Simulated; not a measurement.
# MgTl (Pm-3m): phonon inputs changed

Aim: a phonon run on MgTl (Pm-3m) at the usual settings, then tests of other inputs against it.

Program: an electronic-structure code. Level of theory: DFT PBEsol, scalar-relativistic, plane waves, PAW. Results are calculated unless marked as measured.

This is a report of a sequence of runs, with most program output left out.

The database entry behind the starting cell differs from later determinations by our own check (0.1 to 0.3 % short, probably kX units), so it need not match the best structure at ambient conditions.

### Step 1. The structure

Symmetry: Pm-3m, No. 221, cubic system. The conventional cell has a = 3.622 Å, b = 3.622 Å, c = 3.622 Å, α = 90.00°, β = 90.00°, γ = 90.00°. Mg has 8 Tl at 3.14 Å nearest. Nearest to Tl lie 8 Mg at 3.14 Å. Farther neighbours are not listed.

### Step 2. Linear response at the zone centre

The cell comes from relaxations at this level that are not shown. The zone centre comes first: it holds the modes that light can see, as far as symmetry allows. No field response is asked, since the mesh shows no gap.

File input.yaml:

```yaml
crystal:
  lattice:
    - [3.6224807745, 0.0, 0.0]
    - [0.0, 3.6224807745, 0.0]
    - [0.0, 0.0, 3.6224807745]
  atoms:
    - { symbol: Mg, position: [0.0, 0.0, 0.0] }
    - { symbol: Tl, position: [0.5, 0.5, 0.5] }
kpoints:
  mp_grid: { grid: [12, 12, 12] }
hamiltonian:
  xc: pbesol
scf:
  occupations: { method: methfessel_paxton, width: 0.15 }
output:
  eigenvalues: true
phonons:
  method: dfpt
```

The run is started by

```bash
dft run input.yaml --threads 4 --pin off --max-ram 7168MiB --backend cpu --events-out ev --progress --plain --runs-dir out
```

Run time: 31 s. Hardware: 4 threads of Arm Neoverse N1, shared host; peak memory 0.65 GiB.

Numbers from this step:

| Quantity | Value |
| --- | --- |
| volume per atom | 23.77 Å³ |
| gap on the k-mesh | 0 eV |
| sum-rule residual before enforcement | 3.61e-5 eV/Å² |
| point group | m-3m |
| highest optical mode at the zone centre (no LO-TO term) | 148.9 cm⁻¹ |
| lowest optical zone-centre mode | 148.9 cm⁻¹ |

Patterns of degenerate modes are one choice out of their space. Modes at Γ, with each element's share of the kinetic energy:

| mode | frequency (cm⁻¹) | symmetry | Mg % | Tl % |
| --- | --- | --- | --- | --- |
| 1 | 0.0 | acoustic | 11 | 89 |
| 2 | 0.0 | acoustic | 11 | 89 |
| 3 | 0.0 | acoustic | 11 | 89 |
| 4 | 148.9 | T1u | 89 | 11 |
| 5 | 148.9 | T1u | 89 | 11 |
| 6 | 148.9 | T1u | 89 | 11 |

Displacements in mode 4 (148.9 cm⁻¹), the largest set to 1:
```
Mg1  0.00  0.00  1.00
Tl2  0.00  0.00 -0.12
```

Before it was imposed, the acoustic sum rule was missed by 3.6e-5 eV/Å². Small misses are needed for a sound result but don't prove that mesh and cutoff are converged. The lowest optical mode is real, 149 cm⁻¹.

### Step 3. Response at finite wavevector

Stability and thermal properties need the whole zone. Linear response on a 4×4×4 q mesh gives force constants as far as a supercell of that size would.

Changes to input.yaml since step 2:

```diff
@@ -18 +18,8 @@
   method: dfpt
+  qmesh: [4, 4, 4]
+  temperatures: { t_max: 1000, t_step: 50 }
+  qpath:
+    path:
+      - [[0.0, 0.0, 0.0], [0.0, 0.5, 0.0], [0.5, 0.5, 0.0], [0.0, 0.0, 0.0], [0.5, 0.5, 0.5], [0.0, 0.5, 0.0]]
+      - [[0.5, 0.5, 0.5], [0.5, 0.5, 0.0]]
+    npoints: 10
```

The job ended after 12 min (4 threads; peak memory 1.9 GiB; 35 min of CPU time).

This step gave:

```yaml
sum_rule_residual_before_enforcement: 3.19e-5 eV/Å²
lowest_frequency_on_the_path: 0 cm⁻¹
highest_frequency_on_the_path_or_at_a_solved_wavevector: 175.7 cm⁻¹
mean_frequency: 99.2 cm⁻¹
debye_temperature_second_moment: 211 K
logarithmic_mean_frequency: 81.5 cm⁻¹
lowest_mode_on_the_q_mesh_acoustic_modes_at_gamma_apart: 22.45 cm⁻¹
zero_point_energy_per_atom: 18.44 meV
heat_capacity_at_300_k: 24.34 J/(mol atoms K)
vibrational_entropy_at_300_k: 48.68 J/(mol atoms K)
edges_of_the_widest_gap_between_branches_on_path_and_mesh: 72.7, 129.3 cm⁻¹
```

Frequencies (cm⁻¹) solved at each irreducible wavevector; negative means imaginary. Frequencies by wavevector, by row:

| q in reciprocal lattice units | star | mode 1 | mode 2 | mode 3 | mode 4 | mode 5 | mode 6 |
| --- | --- | --- | --- | --- | --- | --- | --- |
| 0 0 0 | 1 | 0 | 0 | 0 | 148.9 | 148.9 | 148.9 |
| 0 0 0.25 | 6 | 27.2 | 27.2 | 51.6 | 140.2 | 140.2 | 155.9 |
| 0 0 -0.5 | 3 | 45.7 | 45.7 | 72.7 | 129.3 | 129.3 | 171.7 |
| 0 0.25 0.25 | 12 | 22.4 | 40.6 | 60.4 | 138 | 143.3 | 161.2 |
| 0 0.25 -0.5 | 12 | 44.6 | 49.7 | 50.6 | 135.1 | 159 | 169 |
| 0 -0.5 -0.5 | 3 | 30.4 | 30.4 | 53 | 138.9 | 175.7 | 175.7 |
| 0.25 0.25 0.25 | 8 | 40.8 | 40.8 | 55 | 153.8 | 153.8 | 157.7 |
| 0.25 0.25 -0.5 | 12 | 40.1 | 48.8 | 60 | 139.7 | 162.1 | 165.7 |
| 0.25 -0.5 -0.5 | 6 | 48 | 48 | 61.6 | 144.4 | 166.6 | 166.6 |
| -0.5 -0.5 -0.5 | 1 | 62.1 | 62.1 | 62.1 | 147.5 | 147.5 | 147.5 |

Symmetry leaves 10 wavevectors to solve. The lowest mode among them, the acoustic zeros apart, lies at q = (0, 0.25, 0.25) and is real, 22.4 cm⁻¹.

### Step 4. Test: one atom moved

The change under test: one atom moved. Away from rest the second derivatives are not those of a minimum. Against the base run the input also has no q mesh and a cap on SCF iterations.

input.yaml, the sections that differ from step 3:

```yaml
crystal:
  lattice:
    - [3.6224807745, 0.0, 0.0]
    - [0.0, 3.6224807745, 0.0]
    - [0.0, 0.0, 3.6224807745]
  atoms:
    - { symbol: Mg, position: [0.0220843132, 0.0, 0.0] }
    - { symbol: Tl, position: [0.5, 0.5, 0.5] }
scf:
  occupations: { method: methfessel_paxton, width: 0.15 }
  max_iter: 70
phonons:
  method: dfpt
# kpoints, hamiltonian, output: as in step 3
```

The job ended after 54 s (4 threads; peak memory 0.89 GiB).

The run finished. A setting was moved off its sound value on purpose, so it serves as a test and not as the result.

The fault put into the input: an atom off its rest position.

### Step 5. Test: first element's mass doubled

The change under test: first element's mass doubled. Force constants stay, and frequencies scale with the masses. Against the base run the input also has a 2×2×2 q mesh.

File input.yaml:

```yaml
crystal:
  lattice:
    - [3.6224807745, 0.0, 0.0]
    - [0.0, 3.6224807745, 0.0]
    - [0.0, 0.0, 3.6224807745]
  atoms:
    - { symbol: Mg, position: [0.0, 0.0, 0.0] }
    - { symbol: Tl, position: [0.5, 0.5, 0.5] }
kpoints:
  mp_grid: { grid: [12, 12, 12] }
hamiltonian:
  xc: pbesol
scf:
  occupations: { method: methfessel_paxton, width: 0.15 }
output:
  eigenvalues: true
phonons:
  method: dfpt
  qmesh: [2, 2, 2]
  temperatures: { t_max: 1000, t_step: 50 }
  qpath:
    path:
      - [[0.0, 0.0, 0.0], [0.0, 0.5, 0.0], [0.5, 0.5, 0.0], [0.0, 0.0, 0.0], [0.5, 0.5, 0.5], [0.0, 0.5, 0.0]]
      - [[0.5, 0.5, 0.5], [0.5, 0.5, 0.0]]
    npoints: 10
  masses: [{ species: Mg, mass: 48.61 }]
```

Run time: 97 s. Hardware: 4 threads; peak memory 0.89 GiB; 6 min of CPU time.

Numbers from this step:

| Quantity | Value |
| --- | --- |
| sum-rule residual before enforcement | 3.14e-5 eV/Å² |
| highest frequency on the path or at a solved wavevector | 131.7 cm⁻¹ |
| mean frequency | 77.5 cm⁻¹ |
| Debye temperature (second moment) | 159 K |
| logarithmic mean frequency | 67.9 cm⁻¹ |
| highest optical mode at the zone centre (no LO-TO term) | 110.8 cm⁻¹ |
| lowest optical zone-centre mode | 110.8 cm⁻¹ |
| lowest mode on the q mesh (acoustic modes at Γ apart) | 28.7 cm⁻¹ |
| zero-point energy per atom | 14.4 meV |
| heat capacity at 300 K | 24.60 J/(mol atoms K) |
| vibrational entropy at 300 K | 53.11 J/(mol atoms K) |
| edges of the widest gap between branches, on path and mesh | 72.7, 91.4 cm⁻¹ |

Frequencies (cm⁻¹) solved at each irreducible wavevector; negative means imaginary. Frequencies by wavevector, by row:

| q in reciprocal lattice units | star | mode 1 | mode 2 | mode 3 | mode 4 | mode 5 | mode 6 |
| --- | --- | --- | --- | --- | --- | --- | --- |
| 0 0 0 | 1 | 0 | 0 | 0 | 110.8 | 110.8 | 110.8 |
| 0 0 -0.5 | 3 | 45.7 | 45.7 | 72.7 | 91.4 | 91.4 | 121.4 |
| 0 -0.5 -0.5 | 3 | 28.7 | 28.7 | 53 | 98.2 | 131.7 | 131.7 |
| -0.5 -0.5 -0.5 | 1 | 62.1 | 62.1 | 62.1 | 104.3 | 104.3 | 104.3 |

With first element's mass doubled the modes at Γ move by up to 38.2 cm⁻¹.

### Step 6. Test: cold smearing 0.2 eV

The change under test: cold smearing 0.2 eV. Smearing changes how the states near the Fermi level or the gap screen a displacement. Against the base run the input also has a 2×2×2 q mesh.

Changes to input.yaml since step 5:

```diff
@@ -13,3 +13,3 @@
 scf:
-  occupations: { method: methfessel_paxton, width: 0.15 }
+  occupations: { method: cold, width: 0.2 }
 output:
@@ -25,2 +25 @@
     npoints: 10
-  masses: [{ species: Mg, mass: 48.61 }]
```

Elapsed: 96 s, on 4 threads; peak memory 0.85 GiB; 6.1 min of CPU time.

Numbers from this step:

```yaml
sum_rule_residual_before_enforcement: 7.79e-5 eV/Å²
highest_frequency_on_the_path_or_at_a_solved_wavevector: 175.1 cm⁻¹
mean_frequency: 98.1 cm⁻¹
debye_temperature_second_moment: 210 K
logarithmic_mean_frequency: 79.9 cm⁻¹
highest_optical_mode_at_the_zone_centre_no_lo_to_term: 148.9 cm⁻¹
lowest_optical_zone_centre_mode: 148.9 cm⁻¹
lowest_mode_on_the_q_mesh_acoustic_modes_at_gamma_apart: 30.39 cm⁻¹
zero_point_energy_per_atom: 18.24 meV
heat_capacity_at_300_k: 24.35 J/(mol atoms K)
vibrational_entropy_at_300_k: 49.18 J/(mol atoms K)
edges_of_the_widest_gap_between_branches_on_path_and_mesh: 72.7, 129.2 cm⁻¹
```

Frequencies (cm⁻¹) solved at each irreducible wavevector; negative means imaginary. Frequencies by wavevector, by row:

| q in reciprocal lattice units | star | mode 1 | mode 2 | mode 3 | mode 4 | mode 5 | mode 6 |
| --- | --- | --- | --- | --- | --- | --- | --- |
| 0 0 0 | 1 | 0 | 0 | 0 | 148.9 | 148.9 | 148.9 |
| 0 0 -0.5 | 3 | 45.2 | 45.2 | 72.7 | 129.2 | 129.2 | 171.4 |
| 0 -0.5 -0.5 | 3 | 30.4 | 30.4 | 52.9 | 138.9 | 175.1 | 175.1 |
| -0.5 -0.5 -0.5 | 1 | 58.1 | 58.1 | 58.1 | 144 | 144 | 144 |

Patterns of degenerate modes are one choice out of their space. Modes at Γ, with each element's share of the kinetic energy:

(Unchanged from step 2.)

With cold smearing 0.2 eV the modes at Γ move by less than 0.1 cm⁻¹.

For the highest frequency on the path or at a solved wavevector, step 5 gave 132 cm⁻¹; this run, with occupations cold and smearing width 0.2 eV, gives 175 cm⁻¹ (+33 %).

### Step 7. Test: spin polarisation on

The change under test: spin polarisation on. A non-magnetic cell should fall back to the same result. Against the base run the input also has no q mesh and Gaussian smearing of 0.05 eV.

File input.yaml:

```yaml
crystal:
  lattice:
    - [3.6224807745, 0.0, 0.0]
    - [0.0, 3.6224807745, 0.0]
    - [0.0, 0.0, 3.6224807745]
  atoms:
    - { symbol: Mg, position: [0.0, 0.0, 0.0], spin: 1.0 }
    - { symbol: Tl, position: [0.5, 0.5, 0.5] }
kpoints:
  mp_grid: { grid: [12, 12, 12] }
hamiltonian:
  xc: pbesol
scf:
  occupations: { method: gaussian, width: 0.05 }
output:
  eigenvalues: true
  populations: true
magnetization:
  spin_polarized: true
phonons:
  method: dfpt
```

Elapsed: 36 s, on 4 threads; peak memory 0.87 GiB; 2.2 min of CPU time.

Numbers from this step:

```yaml
sum_rule_residual_before_enforcement: 1.96e-4 eV/Å²
highest_optical_mode_at_the_zone_centre_no_lo_to_term: 148.8 cm⁻¹
lowest_optical_zone_centre_mode: 148.8 cm⁻¹
```

Patterns of degenerate modes are one choice out of their space. The modes at Γ (shares of kinetic energy by element, %):

| mode | frequency (cm⁻¹) | symmetry | Mg % | Tl % |
| --- | --- | --- | --- | --- |
| 1 | 0.0 | acoustic | 11 | 89 |
| 2 | 0.0 | acoustic | 11 | 89 |
| 3 | 0.0 | acoustic | 11 | 89 |
| 4 | 148.8 | T1u | 89 | 11 |
| 5 | 148.8 | T1u | 89 | 11 |
| 6 | 148.8 | T1u | 89 | 11 |

With spin polarisation on the modes at Γ move by up to 0.1 cm⁻¹.

### Step 8. Outcome

```yaml
highest_optical_mode_at_the_zone_centre_no_lo_to_term_base: 149 cm⁻¹
lowest_optical_zone_centre_mode_base: 149 cm⁻¹
highest_optical_mode_at_the_zone_centre_no_lo_to_term_first_element_s_mass_doubled: 111 cm⁻¹
lowest_optical_zone_centre_mode_first_element_s_mass_doubled: 111 cm⁻¹
highest_optical_mode_at_the_zone_centre_no_lo_to_term_cold_smearing_0p2_ev: 149 cm⁻¹
lowest_optical_zone_centre_mode_cold_smearing_0p2_ev: 149 cm⁻¹
highest_optical_mode_at_the_zone_centre_no_lo_to_term_spin_polarisation_on: 149 cm⁻¹
lowest_optical_zone_centre_mode_spin_polarisation_on: 149 cm⁻¹
```

**Reading.** Of the tests that ran, the largest move (38.2 cm⁻¹) comes with first element's mass doubled. With one atom moved the modes at Γ move by up to 1.3 cm⁻¹, and the result is not to be trusted. With first element's mass doubled the modes at Γ move by up to 38.2 cm⁻¹. With cold smearing 0.2 eV the modes at Γ move by less than 0.1 cm⁻¹. With spin polarisation on the modes at Γ move by up to 0.1 cm⁻¹. With no gap, or one that is small against the smearing, the frequencies hang on the k mesh and the smearing, most of all near Kohn anomalies. The base run is without spin polarisation, although the cell has an odd electron count. Spin-orbit coupling is left out, which can matter for the heavy elements here. A phonon run warned that its eigensolver left some bands unconverged in a pass. These are harmonic frequencies at zero temperature: anharmonic shifts, linewidths and thermal expansion are left out.

[Logs are printed without paths, hosts, clocks, repeated set-up lines and the standing remarks that a program may print on its own settings, such as how far it seeks lower states.]

[Hosts, paths, dates, database ids (printed as entryN), source tags and the programs' standing remarks are cut or masked in the printed files.]
